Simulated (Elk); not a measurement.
# Collinear magnetic orders of FeGe with Elk

A self-consistent run ends on one state, which hangs on the start. Several orders of FeGe are started in Elk and their energies compared.

Method: PBE; all-electron APW+lo, Dirac cores, scalar-relativistic bands, in Elk 11.2.3 (patched build).

**1. Set-up**

The structure is hexagonal, space group P6/mmm (No. 191). Conventional cell: a = 4.998 Å, b = 4.998 Å, c = 4.116 Å, α = 90.00°, β = 90.00°, γ = 120.00°. Nearest to Fe lie 4 Fe at 2.50 Å and 6 Ge at 2.50 to 2.51 Å. Nearest to Ge lie 6 Fe at 2.50 Å. Ge has 6 Fe at 2.51 Å nearest. Farther neighbours are not listed.

The cell comes from a database of computed structures and need not be the stable phase.

**2. Start 1: ferro +++**

The parallel start comes first: it fits the smallest cell, keeps the most symmetry and shows whether parallel moments form.

The last three numbers of an atom's line are a seed field in its sphere. It points against the wanted moment and shrinks by the factor reducebf each loop.

elk.in

```
tasks
  0

xctype
  20

reducebf
  0.5

epsengy
  1e-05

maxscl
  100

rgkmax
  7.0

nempty
  12

swidth
  0.003

lmaxi
  3

spinpol
  .true.

sppath
  './'

avec
  9.44409969445 0.00000000000 0.00000000000
  -4.72204984723 8.17883025124 0.00000000000
  0.00000000000 0.00000000000 7.77766174582

atoms
  2
  'Fe.in'
  3
  0.5000000000 0.0000000000 0.0000000000   0.000000 0.000000 -0.210000
  0.5000000000 0.5000000000 0.0000000000   0.000000 0.000000 -0.210000
  0.0000000000 0.5000000000 0.0000000000   0.000000 0.000000 -0.210000
  'Ge.in'
  3
  0.0000000000 0.0000000000 0.0000000000   0.000000 0.000000 0.000000
  0.3333333300 0.6666666700 0.5000000000   0.000000 0.000000 0.000000
  0.6666666700 0.3333333300 0.5000000000   0.000000 0.000000 0.000000

ngridk
  6 6 6
```

Launch:

```console
$ OMP_NUM_THREADS=2 elk
```

Numbers of over 12 decimals in the logs are rounded to 6 here.

The log of the run:

```text
Warning(gndstate): core states of species 2 leak from the muffin-tin :   0.4825859395E-03

--- INFO.OUT ---
┌─────────────────────────┐
│ Elk code version 11.2.3 │
└─────────────────────────┘

All units are atomic (Hartree, Bohr, etc.)

┌─────────────────────────────────────────────────┐
│ Ground-state run starting from atomic densities │
└─────────────────────────────────────────────────┘

Lattice vectors :
   9.444099694       0.000000000       0.000000000
  -4.722049847       8.178830251       0.000000000
   0.000000000       0.000000000       7.777661746

Reciprocal lattice vectors :
  0.6653027298      0.3841127101      -0.000000000
   0.000000000      0.7682254203       0.000000000
   0.000000000      -0.000000000      0.8078501628

Unit cell volume      :    600.7597241
Brillouin zone volume :   0.4128942129

Muffin-tin inner radius fraction :   0.1000000000E-01

Nuclei treated as point charges

Species : 1 (Fe)
 parameters loaded from : Fe.in
 name : iron
 nuclear charge    :   -26.00000000
 electronic charge :    26.00000000
 atomic mass :    101799.2075
 muffin-tin radius :    2.336024924
 number of radial points in muffin-tin :    993
 inner part over the whole radius :   0.9975523402E-02
 number on inner part of muffin-tin    :    700
 approximate nuclear radius :   0.7160107270E-04
 number of mesh points to nuclear radius :    332
 atomic positions (lattice), magnetic fields (Cartesian) :
  1 :   0.00000000  0.00000000  0.00000000    0.00000000  0.00000000 -0.21000000
  2 :   0.00000000  0.50000000  0.00000000    0.00000000  0.00000000 -0.21000000
  3 :   0.50000000  0.50000000  0.00000000    0.00000000  0.00000000 -0.21000000

Species : 2 (Ge)
 parameters loaded from : Ge.in
 name : germanium
 nuclear charge    :   -32.00000000
 electronic charge :    32.00000000
 atomic mass :    132414.6196
 muffin-tin radius :    2.336024924
 number of radial points in muffin-tin :    993
 inner part over the whole radius :   0.9985464432E-02
 number on inner part of muffin-tin    :    702
 approximate nuclear radius :   0.7637961215E-04
 number of mesh points to nuclear radius :    341
 atomic positions (lattice), magnetic fields (Cartesian) :
  1 :   0.50000000  0.00000000  0.00000000    0.00000000  0.00000000  0.00000000
  2 :  -0.16666667 -0.33333333  0.50000000    0.00000000  0.00000000  0.00000000
  3 :   0.16666667  0.33333333  0.50000000    0.00000000  0.00000000  0.00000000

Total number of atoms per unit cell :    6
Total muffin-tin volume :    320.3850746
 ratio of muffin-tin to unit cell volume :   0.5332998563

Spin treatment :
 spin-polarised
 global magnetic field (Cartesian) :    0.000000000       0.000000000       0.000000000
 collinear magnetisation in z-direction

Number of Bravais lattice symmetries :   24
Number of crystal symmetries         :   24
Crystal has inversion symmetry
Real symmetric eigensolver will be used

k-point grid :      6     6     6
k-point offset :    0.000000000       0.000000000       0.000000000
k-point set is reduced with full crystal symmetry group
Total number of k-points :       28

Muffin-tin radius times maximum |G+k| :    7.000000000
 using average radius
Maximum |G+k| for APW functions       :    2.996543371
Maximum (1/2)|G+k|²                   :    4.489636088
Maximum |G| for potential and density :    12.00000000
Constant for pseudocharge density :    7
 order of it for each species :   14  14
 order of it for pair densities of each species (exact exchange by exxq0 0: 14) :   10  10
Radial integration step length :    1

G-vector grid sizes :     40    40    30
Number of G-vectors :    17501

Maximum angular momentum used for
 APW functions            :    8
 outer part of muffin-tin :    6
 inner part of muffin-tin :    3

Total nuclear charge    :   -174.0000000
Total core charge       :    84.00000000
Total valence charge    :    90.00000000
Total excess charge     :    0.000000000
Total electronic charge :    174.0000000

Effective Wigner radius, rₛ :   0.9376073083

Number of empty states         :     72
Total number of valence states :    236
Total number of core states    :     84

Third-order local-orbitals added for an l without core states : T
Total number of local-orbitals :    129

Exchange-correlation functional :     20     0     0
 Perdew-Burke-Ernzerhof, Phys. Rev. Lett. 77, 3865 (1996)
 gradient requirement :    1
 generalised gradient approximation (GGA)

Smearing type :    3
 Fermi-Dirac
Smearing width :   0.3000000000E-02
Effective electronic temperature (K) :    947.3250744

Mixing type :    3
 Broyden mixing, J. Phys. A: Math. Gen. 17, L317 (1984)

Kohn-Sham potential initialised from atomic data

┌──────────────────────────────┐
│ Self-consistent loop started │
└──────────────────────────────┘

┌─────────────────┐
│ Loop number : 1 │
└─────────────────┘

Energies :
 Fermi                       :     0.150205
 sum of occupied eigenvalues :     -5846.8154194192
 electron kinetic            :      10306.426093388
 core electron kinetic       :      9408.2016134941
 Coulomb                     :     -20014.475371687
 Coulomb potential           :     -15587.500165745
 nuclear-nuclear             :     -1509.5448382525
 electron-nuclear            :     -21469.766364161
 Hartree                     :      2964.8358307270
 Madelung                    :     -12220.725288814
 xc potential                :     -565.45257207695
 xc effective B-field        :    -0.205029
 external B-field            :      0.000000
 exchange                    :     -399.89050838337
 correlation                 :     -8.375753
 electron entropic           :    -0.37308160717147E-02
 total energy                :     -10116.319270620
 (external B-field energy excluded from total)

Density of states at Fermi energy :    122.3780202
 (states/Hartree/unit cell)

Estimated indirect band gap :   0.3319614743E-03
 from k-point 17 to k-point 22
Estimated direct band gap   :   0.4591537973E-02
 at k-point 20

Charges :
 core                        :    84.00000000
 valence                     :    90.00000000
 interstitial                :    6.680380762
 muffin-tins (core leakage)
  species : 1 (Fe)
   atom 1                    :    25.73265769     ( -0.2242533164E-06)
   atom 2                    :    25.73265769     ( -0.2242533164E-06)
   atom 3                    :    25.73265769     ( -0.2242533164E-06)
  species : 2 (Ge)
   atom 1                    :    29.98628349     (  0.5040456800E-03)
   atom 2                    :    30.06768134     (  0.5071261849E-03)
   atom 3                    :    30.06768134     (  0.5071261849E-03)
 total in muffin-tins        :    167.3196192
 total calculated charge     :    173.9972438
[...]
┌─────────────────┐
│ Loop number : 2 │
└─────────────────┘

Energies :
 Fermi                       :     0.153918
 sum of occupied eigenvalues :     -5846.4967857941
 electron kinetic            :      10310.498747100
 core electron kinetic       :      9410.7237708701
 Coulomb                     :     -20013.836458293
 Coulomb potential           :     -15588.373267849
 nuclear-nuclear             :     -1509.5448382525
 electron-nuclear            :     -21467.585979987
 Hartree                     :      2963.2943599470
 Madelung                    :     -12219.649824368
 xc potential                :     -568.34508222711
 xc effective B-field        :    -0.208221
 external B-field            :      0.000000
 exchange                    :     -399.80094141902
 correlation                 :     -8.375186
 electron entropic           :    -0.36568676463012E-02
 total energy                :     -10111.517495716
 (external B-field energy excluded from total)

Density of states at Fermi energy :    119.8212650
 (states/Hartree/unit cell)

Estimated indirect band gap :   0.9118149761E-03
 from k-point 17 to k-point 20
Estimated direct band gap   :   0.4738398501E-02
 at k-point 20

Charges :
 core                        :    84.00000000
 valence                     :    90.00000000
 interstitial                :    6.727384604
 muffin-tins (core leakage)
  species : 1 (Fe)
   atom 1                    :    25.69805578     ( -0.2242529256E-06)
   atom 2                    :    25.69805578     ( -0.2242529256E-06)
   atom 3                    :    25.69805578     ( -0.2242529256E-06)
  species : 2 (Ge)
   atom 1                    :    30.00442461     (  0.5032969615E-03)
   atom 2                    :    30.08701173     (  0.5063992759E-03)
   atom 3                    :    30.08701173     (  0.5063992759E-03)
 total in muffin-tins        :    167.2726154
 total calculated charge     :    173.9972541
 total charge                :    174.0000000
 error                       :   0.2745922740E-02

Moments :
 interstitial                :  -0.2036918102
 muffin-tins
  species : 1 (Fe)
   atom 1                    :    1.822981927
   atom 2                    :    1.822981927
   atom 3                    :    1.822981927
  species : 2 (Ge)
   atom 1                    :  -0.1037115964
   atom 2                    :  -0.6494167386E-01
   atom 3                    :  -0.6494167386E-01
 total in muffin-tins        :    5.235350836
 total moment                :    5.031659026

RMS change in Kohn-Sham potential (target) :    4.794509420     (  0.1000000000E-05)
Absolute change in total energy (target)   :    4.801774904     (  0.1000000000E-04)

[... loops 3 to 18 left out ...]

┌──────────────────┐
│ Loop number : 19 │
└──────────────────┘

Energies :
 Fermi                       :     0.299521
 sum of occupied eigenvalues :     -5828.4255750432
 electron kinetic            :      10300.339291041
 core electron kinetic       :      9407.9798313985
 Coulomb                     :     -20008.842445693
 Coulomb potential           :     -15599.545467248
 nuclear-nuclear             :     -1509.5448382525
 electron-nuclear            :     -21445.849500889
 Hartree                     :      2946.5518934483
 Madelung                    :     -12209.069712069
 xc potential                :     -529.07078760830
 xc effective B-field        :    -0.148613
 external B-field            :      0.000000
 exchange                    :     -398.82624508984
 correlation                 :     -8.371303
 electron entropic           :    -0.35940746364534E-02
 total energy                :     -10115.704296320
 (external B-field energy excluded from total)

Density of states at Fermi energy :    116.9156493
 (states/Hartree/unit cell)

Estimated indirect band gap :   0.3098195030E-03
 from k-point 25 to k-point 23
Estimated direct band gap   :   0.1102894965E-02
 at k-point 25

Charges :
 core                        :    84.00000000
 valence                     :    90.00000000
 interstitial                :    7.377390789
 muffin-tins (core leakage)
  species : 1 (Fe)
   atom 1                    :    25.12391806     ( -0.2242529185E-06)
   atom 2                    :    25.12391806     ( -0.2242529185E-06)
   atom 3                    :    25.12391806     ( -0.2242529185E-06)
  species : 2 (Ge)
   atom 1                    :    30.39210681     (  0.4805815899E-03)
   atom 2                    :    30.42937411     (  0.4825859440E-03)
   atom 3                    :    30.42937411     (  0.4825859440E-03)
 total in muffin-tins        :    166.6226092
 total calculated charge     :    173.9973455
 total charge                :    174.0000000
 error                       :   0.2654459224E-02

Moments :
 interstitial                :  -0.1152744007
 muffin-tins
  species : 1 (Fe)
   atom 1                    :    1.491943289
   atom 2                    :    1.491943289
   atom 3                    :    1.491943289
  species : 2 (Ge)
   atom 1                    :  -0.9390326090E-01
   atom 2                    :  -0.5958315129E-01
   atom 3                    :  -0.5958315129E-01
 total in muffin-tins        :    4.262760305
 total moment                :    4.147485904

RMS change in Kohn-Sham potential (target) :   0.2526598811E-06 (  0.1000000000E-05)
Absolute change in total energy (target)   :   0.9936802599E-05 (  0.1000000000E-04)

Convergence targets achieved

┌──────────────────┐
│ Loop number : 20 │
└──────────────────┘

Energies :
 Fermi                       :     0.299521
 sum of occupied eigenvalues :     -5828.4255838304
 electron kinetic            :      10300.339292231
 core electron kinetic       :      9407.9798278705
 Coulomb                     :     -20008.842452973
 Coulomb potential           :     -15599.545460720
 nuclear-nuclear             :     -1509.5448382525
 electron-nuclear            :     -21445.849522667
 Hartree                     :      2946.5519079463
 Madelung                    :     -12209.069722613
 xc potential                :     -529.07080436030
 xc effective B-field        :    -0.148612
 external B-field            :      0.000000
 exchange                    :     -398.82624530877
 correlation                 :     -8.371303
 electron entropic           :    -0.35940795306983E-02
 total energy                :     -10115.704302683
 (external B-field energy excluded from total)

Density of states at Fermi energy :    116.9158115
 (states/Hartree/unit cell)

Estimated indirect band gap :   0.3098317265E-03
 from k-point 25 to k-point 23
Estimated direct band gap   :   0.1102593415E-02
 at k-point 25

Charges :
 core                        :    84.00000000
 valence                     :    90.00000000
 interstitial                :    7.377390082
 muffin-tins (core leakage)
  species : 1 (Fe)
   atom 1                    :    25.12391845     ( -0.2242530428E-06)
   atom 2                    :    25.12391845     ( -0.2242530428E-06)
   atom 3                    :    25.12391845     ( -0.2242530428E-06)
  species : 2 (Ge)
   atom 1                    :    30.39210663     (  0.4805815737E-03)
   atom 2                    :    30.42937396     (  0.4825859395E-03)
   atom 3                    :    30.42937396     (  0.4825859395E-03)
 total in muffin-tins        :    166.6226099
 total calculated charge     :    173.9973455
 total charge                :    174.0000000
 error                       :   0.2654457665E-02

Moments :
 interstitial                :  -0.1152689462
 muffin-tins
  species : 1 (Fe)
   atom 1                    :    1.491938773
   atom 2                    :    1.491938773
   atom 3                    :    1.491938773
  species : 2 (Ge)
   atom 1                    :  -0.9390190310E-01
   atom 2                    :  -0.5958204462E-01
   atom 3                    :  -0.5958204462E-01
 total in muffin-tins        :    4.262750326
 total moment                :    4.147481379

┌──────────────────────────────┐
│ Self-consistent loop stopped │
└──────────────────────────────┘

Warning : core states of species 2 leak from the muffin-tin :   0.4825859395E-03

Wrote STATE.OUT
```

It took 9.6 min on 2 threads of Arm Neoverse V2, shared host; peak memory 0.36 GiB; 19 min of CPU time.

Spin moment in the muffin-tin sphere by atom:

```
atom  spin moment in the muffin-tin sphere (μB)
 Fe1                                       1.49
 Fe2                                       1.49
 Fe3                                       1.49
 Ge4                                      -0.09
 Ge5                                      -0.06
 Ge6                                      -0.06
```

This step gave:

```yaml
density_of_states_at_the_fermi_level: 4.297 states/eV/cell
moment_between_the_spheres: -0.1153 μB
magnetization: 4.147 μB
final_state: ferromagnetic
```

After 20 cycles the largest moment stands at 1.49 μB.

**3. Run 2 (ferri ++-)**

Reversing part of the moments tests the sign of the couplings between them.

Edit elk.in of step 2 so:

```diff
@@ -44,3 +44,3 @@
   0.5000000000 0.5000000000 0.0000000000   0.000000 0.000000 -0.210000
-  0.0000000000 0.5000000000 0.0000000000   0.000000 0.000000 -0.210000
+  0.0000000000 0.5000000000 0.0000000000   0.000000 0.000000 0.210000
   'Ge.in'
```

Launch:

```console
$ OMP_NUM_THREADS=2 elk
```

The log of the run:

```text
┌─────────────────────────┐
│ Elk code version 11.2.3 │
└─────────────────────────┘

All units are atomic (Hartree, Bohr, etc.)

┌─────────────────────────────────────────────────┐
│ Ground-state run starting from atomic densities │
└─────────────────────────────────────────────────┘

Lattice vectors :
   9.444099694       0.000000000       0.000000000
  -4.722049847       8.178830251       0.000000000
   0.000000000       0.000000000       7.777661746

Species : 1 (Fe)
 muffin-tin radius :    2.336024924
 atomic positions (lattice), magnetic fields (Cartesian) :
  1 :   0.00000000  0.00000000  0.00000000    0.00000000  0.00000000 -0.21000000
  2 :   0.00000000  0.50000000  0.00000000    0.00000000  0.00000000 -0.21000000
  3 :   0.50000000  0.50000000  0.00000000    0.00000000  0.00000000  0.21000000

Species : 2 (Ge)
 muffin-tin radius :    2.336024924
 atomic positions (lattice), magnetic fields (Cartesian) :
  1 :   0.50000000  0.00000000  0.00000000    0.00000000  0.00000000  0.00000000
  2 :  -0.16666667 -0.33333333  0.50000000    0.00000000  0.00000000  0.00000000
  3 :   0.16666667  0.33333333  0.50000000    0.00000000  0.00000000  0.00000000

Total number of atoms per unit cell :    6
Total muffin-tin volume :    320.3850746
 ratio of muffin-tin to unit cell volume :   0.5332998563

Spin treatment :
 spin-polarised
 global magnetic field (Cartesian) :    0.000000000       0.000000000       0.000000000
 collinear magnetisation in z-direction

Number of Bravais lattice symmetries :   24
Number of crystal symmetries         :    8
Crystal has inversion symmetry
Real symmetric eigensolver will be used

k-point grid :      6     6     6
k-point offset :    0.000000000       0.000000000       0.000000000
k-point set is reduced with full crystal symmetry group
Total number of k-points :       52

Muffin-tin radius times maximum |G+k| :    7.000000000
 using average radius
Maximum |G+k| for APW functions       :    2.996543371
Maximum (1/2)|G+k|²                   :    4.489636088
Maximum |G| for potential and density :    12.00000000
Constant for pseudocharge density :    7
 order of it for each species :   14  14
 order of it for pair densities of each species (exact exchange by exxq0 0: 14) :   10  10
Radial integration step length :    1

G-vector grid sizes :     40    40    30
Number of G-vectors :    17501

Maximum angular momentum used for
 APW functions            :    8
 outer part of muffin-tin :    6

Number of empty states         :     72
Total number of valence states :    236
Total number of core states    :     84

Third-order local-orbitals added for an l without core states : T
Total number of local-orbitals :    129

Exchange-correlation functional :     20     0     0
 Perdew-Burke-Ernzerhof, Phys. Rev. Lett. 77, 3865 (1996)
 gradient requirement :    1
 generalised gradient approximation (GGA)

Smearing type :    3
 Fermi-Dirac
Smearing width :   0.3000000000E-02
Effective electronic temperature (K) :    947.3250744

Mixing type :    3
 Broyden mixing, J. Phys. A: Math. Gen. 17, L317 (1984)

Kohn-Sham potential initialised from atomic data

┌──────────────────────────────┐
│ Self-consistent loop started │
└──────────────────────────────┘

[... earlier loops left out ...]

┌──────────────────┐
│ Loop number : 36 │
└──────────────────┘

[key lines of the parts left out:]
total energy                :     -10115.688948483
```

Elapsed: 32 min, on 2 threads; peak memory 0.36 GiB.

The run was cut off at its time limit.

It was cut off while still iterating. More time helps where the residual falls; where it has stalled, the mixing must change.

After 35 loops the RMS change of the potential stands at 4e-07 Ha, still falling.

(Continued in part 2 of 2.)

[Logs and program files are shortened in this print: banners, set-up blocks, solver, clock and traceback lines can be left out without a mark of their own.]

[Logs are printed without paths, hosts, clocks, repeated set-up lines and the standing remarks that a program may print on its own settings, such as how far it seeks lower states.]

[Hosts, paths, dates, database ids (printed as entryN), source tags and the programs' standing remarks are cut or masked in the printed files.]

[Where a cell is said to come from a database of computed structures, the database is the Materials Project.]
